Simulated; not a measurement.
# Phonons of Te (P3_121, 3 atoms in the cell) against volume, part 3 of 3

Aim: how do the optical modes of Te (P3_121, 3 atoms in the cell) move with volume?

DFT PBEsol, scalar-relativistic, plane waves, PAW; PAW set soft_1.

So far, highest optical mode at the zone centre (no LO-TO term) (cm⁻¹): step 5 (modes at rest) 126; step 7 (volume ratio 1.06) 128.

The database entry behind the starting cell differs from later determinations by our own check (inner coordinate of an old entry), so it need not match the best structure at ambient conditions.

### Step 9. Zone-centre modes of the member: 0.9 times the volume at rest

The zone-centre modes follow for 0.9 times the volume at rest.

File input.yaml:

```yaml
crystal:
  lattice:
    - [4.0957094553, 0.0, 0.0]
    - [-2.0478547277, 3.5469884348, 0.0]
    - [0.0, 0.0, 5.9564284522]
  atoms:
    - { symbol: Te, position: [0.3011869682, 0.0, 0.3333333333] }
    - { symbol: Te, position: [0.0, 0.3011869682, 0.6666666667] }
    - { symbol: Te, position: [0.6988130318, 0.6988130318, 0.0] }
kpoints:
  mp_grid: { grid: [12, 12, 8] }
hamiltonian:
  xc: pbesol
  pseudopotentials: { kind: paw, paw: { folder: soft_1 }, xc_functional: pbe }
scf:
  occupations: { method: methfessel_paxton, width: 0.2 }
output:
  eigenvalues: true
phonons:
  method: dfpt
```

On the command line:

```sh
> dft run input.yaml --threads 4 --pin off --max-ram 10240MiB --backend cpu --events-out ev --progress --plain --runs-dir out
```

Numbers of over 12 decimals in the logs are rounded to 6 here.

The program printed:

```text
[...]
Crystal: 3 atoms, lattice volume = 86.532 Å³
Basis set: ecut = 420 eV, 1663 PW (Γ), exchange–correlation on 60×60×96 points (8 copies of the dense FFT grid, shifted against one another)
Bands: 29, of which v1, the nominal top of the filled ones, is band 24 counted from 1 (23 counted from 0)
Symmetry: 6 space group operations
k-points: 320 of 1152 (irreducible under 2 space group operations, time reversal used)
[...]
k-point 2: bands = [... 20 lower, 8.7877, 9.7627, 10.0749, 10.3709, 11.9114, 11.9379, 12.7208, 14.8332, ... 1 higher]
  k-point 319: bands = [... 20 lower, 6.0246, 9.5014, 9.8718, 11.1669, 11.7768, 12.6675, 12.7735, 16.1150, ... 1 higher]
[...]
ASR residual: 6.258e-5 → 0.000e0 eV/Å²; symmetrization residual: 1.158e-5 eV/Å²
  ASR residual per site (eV/Å²): 6.26e-5 6.26e-5 6.26e-5
  Γ frequencies (cm⁻¹): 0.00 0.00 0.00 76.43 76.43 87.67 88.23 126.97 126.97
[...]
[key lines of the parts left out:]
SCF converged after 11 iterations
Free energy (F): -20704.670620 eV
Fermi energy:    11.159088 eV
```

It took 2.4 min on 4 threads of Arm Neoverse N1, shared host; peak memory 2.3 GiB; 9.3 min of CPU time.

This step gave:

- sum-rule residual before enforcement: 6.26e-5 eV/Å²
- highest optical mode at the zone centre (no LO-TO term): 127.0 cm⁻¹
- lowest optical zone-centre mode: 76.43 cm⁻¹

Patterns of degenerate modes are one choice out of their space. Modes at Γ:

```
mode  frequency (cm⁻¹)  symmetry
   1               0.0  acoustic
   2               0.0  acoustic
   3               0.0  acoustic
   4              76.4         E
   5              76.4         E
   6              87.7        A1
   7              88.2        A2
   8             127.0         E
   9             127.0         E
```

The lowest optical mode is real, 76.4 cm⁻¹, and the highest lies at 127.0 cm⁻¹.

### Step 10. All members side by side

The members are set side by side, also those not shown above.

Each row is one cell with its response, relaxed at fixed volume as far as symmetry leaves anything free; energies are extrapolated to zero smearing, and E0 is that at rest; shape and atoms are relaxed in each cell where symmetry leaves them free; all runs use 12×12×8 k points and Methfessel-Paxton smearing of 0.2 eV. State of the crystal along the series:

```
volume ratio  V (Å³/atom)  pressure (GPa)  E - E0 (meV/atom)  first cell vector (Å)  third cell vector (Å)
         0.9        28.84            4.94              43.57                  4.096                  5.956
        0.92        29.48           3.684              26.36                  4.142                  5.952
        0.94        30.13            2.55              13.99                  4.187                  5.953
        0.96        30.77           1.563              5.817                   4.23                  5.957
        0.98        31.41          0.7174              1.354                  4.273                  5.958
        0.99        31.73          0.3438               0.32                  4.295                  5.958
           1        32.05         7.52e-4                  0                  4.316                  5.959
        1.02        32.69         -0.5974              1.257                   4.36                  5.957
        1.04        33.33          -1.091              4.684                  4.403                  5.956
        1.06        33.97          -1.492              9.893                  4.446                  5.952
```

Each mode is tracked from rest by its pattern, and modes that stay within 0.3 cm⁻¹ of each other stand once; shape and atoms are relaxed in each cell where symmetry leaves them free; all runs use 12×12×8 k points and Methfessel-Paxton smearing of 0.2 eV. Optical modes along the series:

```
V (Å³/atom)  mode 4 E (cm⁻¹)  mode 6 A2 (cm⁻¹)  mode 7 A1 (cm⁻¹)  mode 8 E (cm⁻¹)
      28.84            76.43             88.23             87.67              127
      29.48            79.01             89.78             91.64            127.1
      30.13            79.91             90.18             93.76            126.8
      30.77            80.75             89.77             95.23            126.7
      31.41            80.94             89.35              96.5            126.4
      31.73               81             89.05             97.16            126.3
      32.05            81.07             88.69             97.95            126.3
      32.69            81.16             87.85             99.65            126.5
      33.33            81.24             86.75             101.8              127
      33.97            81.24             85.44             104.2            127.9
```

From cubic fits (parabolas where under five rows exist) of ln ω and P against ln V through the rows within about 4 % of rest: γ = −d ln ω / d ln V and dω/dP = γ ω / B. Slopes at rest:

```
     mode  fitted frequency at rest (cm⁻¹)  Grüneisen parameter γ  dω/dP (cm⁻¹/GPa)
 mode 4 E                             81.1                  -0.07             -0.17
mode 6 A2                             88.7                   0.42              1.14
mode 7 A1                             97.9                   -0.8             -2.38
 mode 8 E                            126.3                   0.01              0.02
```

### Step 11. What came out

```
members                                                          : 10
highest optical mode at the zone centre (no LO-TO term), at rest : 126.3 cm⁻¹
bulk modulus at rest                                             : 32.8 GPa
mode 4 E, γ                                                      : -0.07
mode 6 A2, γ                                                     : 0.42
mode 7 A1, γ                                                     : -0.80
mode 8 E, γ                                                      : 0.01
```

The series spans -1.5 to 4.9 GPa, and the slope at rest gives a bulk modulus of 33 GPa. Among the modes in the table of slopes γ runs from -0.80 (mode 7 A1) to 0.42 (mode 6 A2). A negative γ means that the mode softens under pressure. One k mesh and one cutoff serve the ground states and modes of all volumes. These are harmonic frequencies at zero temperature: anharmonic shifts, linewidths and thermal expansion are left out. Spin-orbit coupling is left out, which can matter for the heavy elements here. With no gap, or one that is small against the smearing, the frequencies hang on the k mesh and the smearing, most of all near Kohn anomalies. The PAW files were made for PBE; the program adapts parts of them to the functional of the run, but their partial waves stay those of PBE, an approximation that was not tested in this session. Only the zone centre was solved, so an instability at another wavevector cannot show here.

Comparison with the measured values:

| quantity | measured | PBEsol, PAW; PAW set soft_1 |
| --- | --- | --- |
| Raman mode, A1 (cm⁻¹) | 120 | 98 (-18.4 %) |

Measured values from arxiv:2102.11580 (2021).

Verdict: The Raman mode is off by -18.4 %: a clear miss. The grades are ours: good and fair within 3 and 7 % for the Raman mode. 2 further measured lines are left out: they lack a usable label, or no computed mode of their label or degeneracy could be paired (by label, or within 15 % without labels). For Raman mode the calculation has a static lattice, without zero-point motion or thermal expansion (measured at up to 300 K).

[Logs are printed without paths, hosts, clocks, repeated set-up lines and the standing remarks that a program may print on its own settings, such as how far it seeks lower states.]

[Hosts, paths, dates, database ids (printed as entryN), source tags and the programs' standing remarks are cut or masked in the printed files.]
